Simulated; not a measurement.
# Angle-resolved view of trilayer GeSe, part 2 of 2

How far below the vacuum do the levels of trilayer GeSe lie, and where along the normal do they sit?

DFT, PBEsol, plane-wave PAW, default files, scalar-relativistic (the session's first sound run).

So far, ionisation potential, upper face (eV): step 3 (relaxing the atoms) 4.66.

### Step 4. Layer-resolved bands, DOS and potential (continued)

Maxima picked by a test of local sharpness, so broad peaks and shoulders can be missing; peaks within 0.45 eV of a curve's cut are left out. Valence peaks, by row:

```csv
photon energy (eV),binding energy (eV),height (% of the maximum within 13 eV),main shell,its share (%)
21.2,8.005,29.98,Se 4p,95.23
21.2,2.105,100,Se 4p,88.17
60,24.45,1397,Ge 3d,99.98
60,12.9,100,Se 4s,93.32
60,8.005,61.87,Ge 4s,81.71
60,1.105,27.74,Ge 4s,49.35
1487,24.5,1170,Ge 3d,99.96
1487,12.96,100,Se 4s,90.46
1487,8.005,61.92,Ge 4s,64.68
1487,2.005,60.54,Se 4p,74.02
2150,24.5,604.7,Ge 3d,99.94
2150,12.96,100,Se 4s,91.62
2150,8.005,59.37,Ge 4s,67.65
2150,1.955,51.27,Se 4p,72.1
5950,24.5,82.64,Ge 3d,99.63
5950,12.96,100,Se 4s,94.12
5950,8.005,52.4,Ge 4s,76.37
5950,1.355,28.44,Se 4p,49.42
```

The planar mean, electrostatic potential oscillates, so the rows of the table below give means over windows of 2.68 Å about each position, cut where the curve ends. Its maxima inside the range that stand out by 2 % of the span (Å: eV): 8.9: 1.72, 11.6: 2.82, 14.3: 1.72, 17.0: 2.82, 19.6: 1.72. Its minima: 7.6: -8.08, 10.3: -8.20, 12.9: -8.15, 15.6: -8.15, 18.3: -8.20, 21.0: -8.08.

From the valence-band maximum. Planar mean, electrostatic potential against z; means over each step:

```csv
z (Å),"planar mean, electrostatic potential (eV)"
1.34,4.59
4.02,4.58
6.70,-0.814
9.38,-3.71
12.06,-2.40
14.74,-3.60
17.42,-2.42
20.10,-3.67
22.78,3.17
25.46,4.59
28.14,4.59
```

The intensity has structure finer than the step of the table below, so its rows give means over 2 eV, whole bins alone (the curve runs from -26.4 to 1.47 eV). Peaks (eV: height): Ge K-beta valence -13.1: 28.4, -3.1: 100.0; Ge K-beta valence, E along x -13.0: 30.8, -3.3: 106; Ge K-beta valence, E along y -13.2: 27.8, -2.9: 100; Ge K-beta valence, E along z -13.2: 26.7, -1.7: 102; Ge L3-N1 -8.0: 100.0, -1.0: 30.0.

Shapes are the site's partial DOS without matrix elements, which overweights lines from ligand s bands. Table of intensity by emission energy less the core level's binding energy, zero at the valence-band maximum; means over each step; 7 of 10 lines; values in % of the unpolarised maximum:

```csv
emission energy less the core level's binding energy (eV),Ge K-beta valence,"Ge K-beta valence, E along x","Ge K-beta valence, E along y","Ge K-beta valence, E along z",Ge L3-N1,Se K-beta valence,"Se K-beta valence, E along x"
-24,0.764,0.753,0.761,0.777,0.187,0.756,0.750
-22,0.977,0.962,0.983,0.986,0.248,0.841,0.834
-20,1.40,1.38,1.41,1.41,0.359,1.06,1.05
-18,2.34,2.32,2.37,2.35,0.596,1.42,1.42
-16,5.75,5.58,5.86,5.81,1.65,2.15,2.14
-14,21.1,21.4,21.4,20.5,10.9,3.83,3.81
-12,17.3,19.4,16.1,16.3,5.81,5.47,5.54
-10,9.11,9.22,8.85,9.26,12.7,12.0,12.6
-8,15.8,15.4,15.6,16.4,75.7,27.7,29.3
-6,35.2,36.5,35.7,33.4,22.3,37.4,37.3
-4,88.4,94.2,88.8,82.3,11.0,79.3,78.9
-2,91.0,78.9,94.7,99.4,20.1,94.5,92.6
0,41.4,26.3,44.2,53.7,14.2,47.9,41.8
```

Sums over each group's atoms; left-over states aren't shared out by site. Site centres, by row:

```csv
group,element,shell,occupied states,centre of occupied part (eV),centre up to the window's top (eV)
layer 1,Ge,4s,1.845,-6.752,-6.403
layer 1,Ge,4p,1.994,-4.169,-1.03
layer 1,Ge,3d,9.999,-24.42,-24.42
layer 1,Se,4s,1.795,-12.09,-11.16
layer 1,Se,4p,4.298,-3.223,-2.577
layer 2,Se,4s,1.789,-12.2,-11.17
layer 2,Se,4p,4.273,-3.46,-2.745
layer 2,Ge,4s,1.822,-6.825,-6.345
layer 2,Ge,4p,2.042,-4.527,-1.556
layer 2,Ge,3d,9.999,-24.52,-24.52
layer 3,Ge,4s,1.815,-6.849,-6.337
layer 3,Ge,4p,2.049,-4.531,-1.619
layer 3,Ge,3d,9.999,-24.51,-24.51
layer 3,Se,4s,1.793,-12.15,-11.22
layer 3,Se,4p,4.278,-3.384,-2.676
middle,Se,4s,1.793,-12.15,-11.22
middle,Se,4p,4.278,-3.384,-2.676
middle,Ge,4s,1.815,-6.849,-6.337
middle,Ge,4p,2.049,-4.531,-1.619
middle,Ge,3d,9.999,-24.51,-24.51
other layers,Ge,4s,3.667,-6.788,-6.374
other layers,Ge,4p,4.036,-4.35,-1.286
other layers,Ge,3d,20,-24.47,-24.47
other layers,Se,4s,3.585,-12.14,-11.16
other layers,Se,4p,8.571,-3.341,-2.661
```

Window up to 3.2 eV. Shell moments, by row:

```csv
element,shell,occupied states an atom,centre of occupied part (eV),rms width of occupied part (eV),centre up to the window's top (eV),rms width up to the window's top (eV)
Ge,4s,1.827,-6.808,3.464,-6.362,3.893
Ge,4p,2.028,-4.411,3.824,-1.394,4.379
Ge,3d,9.999,-24.48,0.3971,-24.48,0.4264
Se,4s,1.792,-12.15,2.801,-11.18,4.477
Se,4p,4.283,-3.356,2.392,-2.666,2.921
```

The spectra weight each projected shell by its atomic cross section (Dirac–Hartree–Slater) and angular factor, for linear light with the analyser at 0° from the polarisation. Broadening, on top of any smearing of the DOS itself: a Gaussian of 0.6 eV and a Lorentzian of 0.2 eV plus 0 times the binding energy (full widths), Fermi edge at 20 K. Each atom is damped by exp[−depth/(λ cos θ)], θ = 0° from the normal, λ from the universal curve. Curves are cut 10 eV under the photon energy, above any shell that the free atom's threshold puts out of reach, or at the lower edge of the window: 11.2 eV at 21.2 eV, 26.5 eV at 60 eV, 26.5 eV at 1486.7 eV, 26.5 eV at 2150 eV and 26.5 eV at 5950 eV. Dipole terms alone, which is rough above 3 keV; no background, satellites or final-state effects.

Share of each shell in the spectrum's area (%), by photon energy:

```csv
shell,21.2 eV,60 eV,1486.7 eV,2150 eV,5950 eV
Ge 4s,0.0,8.1,6.9,10.7,24.7
Ge 4p,13.2,0.8,3.2,4.0,4.0
Ge 3d,0.0,77.5,67.0,53.3,16.8
Se 4s,0.0,9.6,9.9,15.4,36.6
Se 4p,86.8,4.0,13.1,16.7,18.0
```

Cross sections used, in Mb an electron:

```csv
shell,21.2 eV,60 eV,1486.7 eV,2150 eV,5950 eV
Ge 4s,0.0022,0.075,7.4e-4,3.7e-4,4.3e-5
Ge 4p,0.73,0.023,3.6e-4,1.5e-4,8.9e-6
Ge 3d,-,0.46,0.0019,5.3e-4,1.0e-5
Se 4s,-,0.091,0.0011,5.4e-4,6.6e-5
Se 4p,2.0,0.044,6.9e-4,2.9e-4,1.9e-5
```

Regions along c: top from 18.4 to 25.0 Å, middle from 11.7 to 16.8 Å. The top region's edge passes close to a layer, so the weights are only a guide.

States with weight above 0.08 nearest the zero at X of the zone, within the window kept, -7.6 to 3.5 eV (levels that the program groups as degenerate share a row):

```csv
E (eV),"weight, total","weight, top","weight, middle"
-1.98,2.00,0.47,0.83
-1.51,2.00,0.16,1.33
-1.42,2.00,0.41,0.51
-1.15,2.00,0.89,0.09
1.17,2.00,0.49,0.59
1.27,2.00,0.33,1.03
1.46,2.00,0.66,0.41
1.75,2.00,0.43,0.81
1.97,2.00,0.61,0.18
2.24,2.00,0.47,0.86
```

States with weight above 0.08 nearest the zero at Γ of the zone, within the window kept, -7.6 to 3.5 eV (levels that the program groups as degenerate share a row):

```csv
E (eV),"weight, total","weight, top","weight, middle"
-2.01,1.00,0.16,0.59
-1.99,1.00,0.21,0.50
-1.67,1.00,0.37,0.03
-1.60,1.00,0.25,0.30
-1.44,1.00,0.20,0.46
-0.79,1.00,0.17,0.48
-0.42,1.00,0.32,0.06
-0.20,1.00,0.17,0.44
0.96,1.00,0.27,0.29
1.96,1.00,0.32,0.17
```

States with weight above 0.08 nearest the zero at Y of the zone, within the window kept, -7.6 to 3.5 eV (levels that the program groups as degenerate share a row):

```csv
E (eV),"weight, total","weight, top","weight, middle"
-1.92,2.00,0.98,0.01
-1.88,2.00,0.30,1.02
-1.83,2.00,0.44,0.81
-0.76,2.00,0.36,0.98
-0.48,2.00,0.62,0.28
-0.30,2.00,0.56,0.74
1.26,2.00,0.31,0.95
1.73,2.00,0.81,0.07
2.06,2.00,0.34,0.89
2.11,2.00,0.23,0.94
```

States with weight above 0.08 nearest the zero at S of the zone, within the window kept, -7.6 to 3.5 eV (levels that the program groups as degenerate share a row):

```csv
E (eV),"weight, total","weight, top","weight, middle"
-4.87,2.00,0.43,0.91
-4.09,2.00,0.35,1.02
-4.00,2.00,0.70,0.23
-3.64,2.00,0.53,0.63
-2.01,2.00,0.45,0.66
-1.57,2.00,0.58,0.31
-1.48,2.00,0.36,0.96
2.75,2.00,0.35,0.76
2.83,2.00,0.51,0.73
3.19,2.00,0.59,0.43
```

The largest force component on a free atom is 0.072 eV/Å. The relaxation held a dispersion term that this run leaves out, so the two needn't agree; the term doesn't enter the levels.

### Step 5. With spin–orbit coupling

This step: DFT, PBEsol, plane-wave PAW, default files, with spin-orbit coupling.

Spin–orbit coupling splits and shifts levels of heavy atoms, so the bands are solved again with spinors.

input.yaml reads:

```yaml
crystal:
  lattice:
    - [3.82, 0.0, 0.0]
    - [0.0, 4.38, 0.0]
    - [0.0, 0.0, 28.57382]
  atoms:
    - { symbol: Ge, position: [0.25, 0.3954376497, 0.7333485791] }
    - { symbol: Se, position: [0.75, -0.0001692468, 0.728716049] }
    - { symbol: Se, position: [0.25, 0.4981396413, 0.6466332158] }
    - { symbol: Ge, position: [0.75, 0.8914686835, 0.6406961142] }
    - { symbol: Ge, position: [0.25, 0.111034591, 0.5480846126] }
    - { symbol: Se, position: [0.75, 0.5010886814, 0.5399281463] }
    - { symbol: Se, position: [0.25, 1.0010886814, 0.4600718537] }
    - { symbol: Ge, position: [0.75, 0.611034591, 0.4519153874] }
    - { symbol: Ge, position: [0.25, 0.3914686835, 0.3593038858] }
    - { symbol: Se, position: [0.75, -0.0018603587, 0.3533667842] }
    - { symbol: Se, position: [0.25, 0.4998307532, 0.271283951] }
    - { symbol: Ge, position: [0.75, 0.8954376497, 0.2666514209] }
kpoints:
  mp_grid: { grid: [8, 6, 1] }
  band_path:
    path:
      - [0.5, 0.0, 0.0]
      - [0.0, 0.0, 0.0]
      - [0.0, 0.5, 0.0]
      - [0.5, 0.5, 0.0]
      - [0.5, 0.0, 0.0]
    npoints: 15
scf:
  occupations: { method: fermi_dirac, width: 0.02 }
  n_extra_bands: 32
hamiltonian:
  xc: pbesol
  pseudopotentials: { kind: paw_fr }
output:
  forces: true
  write_potential: true
  volumetric_format: []
  fatbands: true
magnetization:
  noncollinear: true
  spin_orbit: true
```

On the command line:

```
> dft run input.yaml --threads 4 --pin off --max-ram 12288MiB --backend cpu --events-out ev --progress --plain --runs-dir out
```

Elapsed: 28 min, on 4 threads of Arm Neoverse V1, shared host; peak memory 8.3 GiB; 1.8 h of CPU time.

Numbers from this step:

* free energy: -58070.1545 eV
* Fermi energy: 3.389 eV
* gap on the k-mesh: 0.8708 eV
* gap on the path: 0.7964 eV
* least direct gap on the path: 0.914 eV
* valence top on path: 0.0615 eV
* ionisation potential, upper face: 4.578 eV
* upper vacuum level less the lowest empty level (Kohn–Sham affinity): 3.781 eV
* ionisation potential, lower face: 4.578 eV

Electronic bands along the path, in eV, zero at the valence-band maximum; v1 is the highest filled band, c1 the lowest empty one:

```csv
point,v4,v3,v2,v1,c1,c2,c3,c4
X,-1.17,-1.17,-1.16,-1.16,1.13,1.13,1.16,1.16
0.53 of the way,-0.55,-0.54,-0.53,-0.52,1.22,1.23,1.41,1.43
Γ,-0.42,-0.42,-0.20,-0.20,0.95,0.95,1.94,1.94
0.53 of the way,-0.44,-0.44,-0.30,-0.30,1.24,1.24,1.55,1.55
Y,-0.31,-0.31,-0.31,-0.31,1.25,1.25,1.25,1.25
0.47 of the way,-0.91,-0.91,-0.81,-0.81,1.94,1.94,2.04,2.04
S,-1.50,-1.50,-1.49,-1.49,2.71,2.71,2.75,2.75
0.47 of the way,-1.22,-1.22,-1.15,-1.15,1.88,1.88,1.96,1.97
X,-1.17,-1.17,-1.16,-1.16,1.13,1.13,1.16,1.16
```

Of the projections kept (layer 1, layer 2, layer 3, middle, remaining atoms, not projected), the largest for each band there; the rest of the weight can lie on other orbitals:

```csv
point,v4,v3,v2,v1,c1,c2,c3,c4
X,remaining atoms 0.47,remaining atoms 0.47,remaining atoms 0.47,remaining atoms 0.47,remaining atoms 0.35,remaining atoms 0.35,remaining atoms 0.28,remaining atoms 0.28
Γ,remaining atoms 0.48,remaining atoms 0.48,remaining atoms 0.26,remaining atoms 0.26,remaining atoms 0.34,remaining atoms 0.34,remaining atoms 0.39,remaining atoms 0.39
Y,remaining atoms 0.53,remaining atoms 0.53,layer 1 0.42,layer 1 0.43,remaining atoms 0.45,remaining atoms 0.39,layer 3 0.35,layer 3 0.34
S,remaining atoms 0.27,remaining atoms 0.27,layer 3 0.27,layer 3 0.27,layer 3 0.23,layer 3 0.23,layer 3 0.25,layer 3 0.25
X,remaining atoms 0.47,remaining atoms 0.47,remaining atoms 0.47,remaining atoms 0.47,remaining atoms 0.35,remaining atoms 0.35,remaining atoms 0.28,remaining atoms 0.28
```

The two runs compared:

```csv
quantity,this run,base run,difference
"ionisation potential, upper face (eV)",4.5783,4.5877,-0.00940
upper vacuum level less the lowest empty level (Kohn–Sham affinity) (eV),3.7813,3.7867,-0.00540
gap on the path (eV),0.7964,0.80100,-0.00460
gap on the k-mesh (eV),0.87079,0.89029,-0.0195
```

On this path the gap is indirect, 0.80 eV, with the valence top between Γ and Y and the conduction bottom between X and Γ. The least direct gap is 0.91 eV.

### Step 6. Other settings

This step: DFT, PBEsol, plane-wave PAW, default files, scalar-relativistic; changed: kpoints.mp_grid.shift = [0.5, 0.5, 0.0], basis.xc_grid = 3, scf.algorithm = "direct_min".

Some settings are changed to see whether the read-outs move.

input.yaml: that of step 5 with these lines changed.

```diff
@@ -19,17 +19,10 @@
 kpoints:
-  mp_grid: { grid: [8, 6, 1] }
-  band_path:
-    path:
-      - [0.5, 0.0, 0.0]
-      - [0.0, 0.0, 0.0]
-      - [0.0, 0.5, 0.0]
-      - [0.5, 0.5, 0.0]
-      - [0.5, 0.0, 0.0]
-    npoints: 15
+  mp_grid: { grid: [8, 6, 1], shift: [0.5, 0.5, 0.0] }
 scf:
   occupations: { method: fermi_dirac, width: 0.02 }
-  n_extra_bands: 32
+  n_extra_bands: 16
+  algorithm: direct_min
 hamiltonian:
   xc: pbesol
-  pseudopotentials: { kind: paw_fr }
+  pseudopotentials: { kind: paw }
 output:
@@ -38,5 +31,8 @@
   volumetric_format: []
-  fatbands: true
-magnetization:
-  noncollinear: true
-  spin_orbit: true
+  dos:
+    projected: true
+    de: 0.05
+    e_range: [-30, 12]
+    method: { smearing: { sigma: 0.12, scheme: gaussian } }
+basis:
+  xc_grid: 3
```

Elapsed: 1.8 min, on 4 threads; peak memory 2.1 GiB; 7.1 min of CPU time.

This step gave:

```
free energy                                                         : -58068.6434 eV
Fermi energy                                                        : 3.394 eV
gap on the k-mesh                                                   : 1.070 eV
ionisation potential, upper face                                    : 4.732 eV
upper vacuum level less the lowest empty level (Kohn–Sham affinity) : 3.663 eV
ionisation potential, lower face                                    : 4.732 eV
```

Simulated valence spectra by photon energy, shown to 13 eV, since a deeper line would dwarf them at some energies; the 100 % can be that line's tail at the edge; this run's widths, added to any smearing of the DOS itself: Gaussian 0.45 eV, Lorentzian 0.05 eV plus 0.03 an eV of depth. Intensity against binding energy, zero at the valence-band maximum; values in % of the maximum within 13 eV:

```csv
binding energy (eV),21.2 eV,100 eV,400 eV,1486.7 eV,5414.7 eV
-1.0,0.791,3.05,2.75,1.23,0.605
-0.5,1.82,3.93,3.90,2.25,1.24
0.0,17.3,15.5,20.2,17.8,11.1
0.5,55.7,45.3,61.4,56.3,35.2
1.0,72.6,58.4,80.8,75.1,47.2
1.5,78.4,54.0,79.3,74.5,44.5
2.0,96.2,63.0,92.5,84.1,47.6
2.5,84.4,54.8,80.9,73.5,41.3
3.0,80.9,53.1,78.0,70.0,39.1
3.5,78.9,52.5,77.2,69.1,38.5
4.0,63.7,42.7,64.0,58.6,33.0
4.5,44.0,31.5,46.8,43.5,25.2
5.0,26.5,21.2,30.5,28.2,16.7
5.5,7.41,12.8,14.6,12.3,8.82
6.0,5.08,16.4,16.9,14.7,12.5
6.5,6.50,20.0,21.0,19.1,16.6
7.0,10.8,31.0,32.6,30.7,26.6
7.5,19.6,52.8,55.8,54.4,47.2
8.0,26.5,69.7,73.4,71.6,61.7
8.5,16.5,38.7,45.2,46.4,41.1
9.0,4.89,15.8,17.2,15.3,13.2
9.5,1.34,10.3,9.30,5.42,4.10
10.0,0.704,9.90,8.47,4.09,2.87
10.5,0.467,10.5,8.87,4.13,2.92
11.0,0.343,11.9,10.1,5.04,3.79
11.5,-,14.9,13.0,7.70,6.42
12.0,-,26.0,23.9,18.8,17.6
12.5,-,76.4,74.4,71.6,70.8
```

Maxima picked by a test of local sharpness, so broad peaks and shoulders can be missing; peaks within 0.45 eV of a curve's cut are left out. Valence peaks, by row:

```csv
photon energy (eV),binding energy (eV),height (% of the maximum within 13 eV),main shell,its share (%)
21.2,7.915,26.9,Se 4p,95.78
21.2,3.165,81.77,Se 4p,85.31
21.2,2.165,100,Se 4p,88
100,24.37,8401,Ge 3d,100
100,12.82,100,Se 4s,78.12
100,7.865,72.21,Ge 4s,64.6
100,3.215,54.18,Se 4p,65.43
100,2.115,64.96,Se 4p,67.78
100,0.9151,58.7,Se 4p,51.72
400,24.37,6424,Ge 3d,99.99
400,12.82,100,Se 4s,79.12
400,7.915,75,Ge 4s,56.4
400,3.215,79.21,Se 4p,70.56
400,2.165,95.64,Se 4p,73.98
400,1.265,81.61,Se 4p,65.48
1487,24.42,1292,Ge 3d,99.97
1487,12.87,100,Se 4s,87.67
1487,7.915,72.49,Ge 4s,61.1
1487,3.215,70.7,Se 4p,72.87
1487,2.165,86.96,Se 4p,76.12
1487,1.265,76.48,Se 4p,66.12
5415,24.42,156.3,Ge 3d,99.8
5415,12.87,100,Se 4s,92.51
5415,7.915,62.32,Ge 4s,70.95
5415,3.165,39.37,Se 4p,69.32
5415,2.115,49.07,Se 4p,71.7
5415,1.165,47.31,Se 4p,55.24
```

Spectra as before, but with a recipe of its own (widths, and in some runs the light), which changes peak heights and what is resolved: Gaussian 0.45 eV, Lorentzian 0.05 eV plus 0.03 times the binding energy, unpolarised light, analyser at 45°, emission 75° from the normal, Fermi edge at 300 K; some photon energies differ too.

Side by side:

```csv
quantity,this run,base run,difference
"ionisation potential, upper face (eV)",4.7323,4.5877,0.145
upper vacuum level less the lowest empty level (Kohn–Sham affinity) (eV),3.6625,3.7867,-0.124
gap on the k-mesh (eV),1.0698,0.89029,0.180
```

The two runs differ clearly in the gap on the k-mesh: 1.07 eV against 0.890 eV.

The ionisation potential, upper vacuum level less the lowest empty level (Kohn–Sham affinity) and gap on the k-mesh move by 0.18 eV at most against the base run.

### Step 7. What came out

| Property | Result |
| --- | --- |
| ionisation potential | 4.59 eV |
| electron affinity (Kohn–Sham) | 3.79 eV |

**Reading.** The valence top of trilayer GeSe lies 4.59 eV below the vacuum and the lowest empty level 3.79 eV without spin–orbit coupling (4.58 and 3.78 eV with it). The gap on the path is indirect, from a point between Γ and Y to a point between X and Γ; with spin–orbit coupling it is indirect, from a point between Γ and Y to a point between X and Γ, 0.80 eV. The scalar-relativistic gap is 0.22 eV wider than in the crystal as given, the usual direction, since the bands that disperse along the stacking narrow in few sheets; relaxation of the sheet may add to it. At 21.2 eV the valence spectrum has its highest listed peaks within 10.8 eV at 2.1 eV (Se 4p) and 8.0 eV (Se 4p). At 1486.7 eV the valence spectrum has its highest listed peaks within 13 eV at 2.0 eV (Se 4p), 8.0 eV (Ge 4s) and 13.0 eV (Se 4s), and the deeper Ge 3d line at 24.5 eV is higher still (without the spin–orbit splitting that a measurement shows). The shell named is the one with most of the intensity, cross sections included, not always the one with most states there. In the main run, from 1486.7 eV towards hard X-rays the Se 4s share grows by 27 points, as its cross section falls more slowly with photon energy than those of the shells it gains on. With spin-orbit coupling on, the ionisation potential stays within 0.02 eV. Where the k-mesh misses a band edge that the path finds, ionisation potential and affinity are moved to the path's edges (steps: bands and soc). Semilocal functionals put filled localised shells such as Ge 3d too near the top of the filled states. In the run with a shifted k-mesh the zero is that mesh's highest filled level, which can lie under the true valence top, so its peaks and gap are displaced by that amount. The affinity uses the Kohn–Sham gap, which is too small, so the true affinity is lower and the true ionisation potential usually higher.

[Logs are printed without paths, hosts, clocks, repeated set-up lines and the standing remarks that a program may print on its own settings, such as how far it seeks lower states.]

[Hosts, paths, dates, database ids (printed as entryN), source tags and the programs' standing remarks are cut or masked in the printed files.]

[Maps of the electrostatic potential energy from the program leave out the sawtooth potential of an applied field or a dipole correction, so their vacuum need not be flat; work functions include it.]
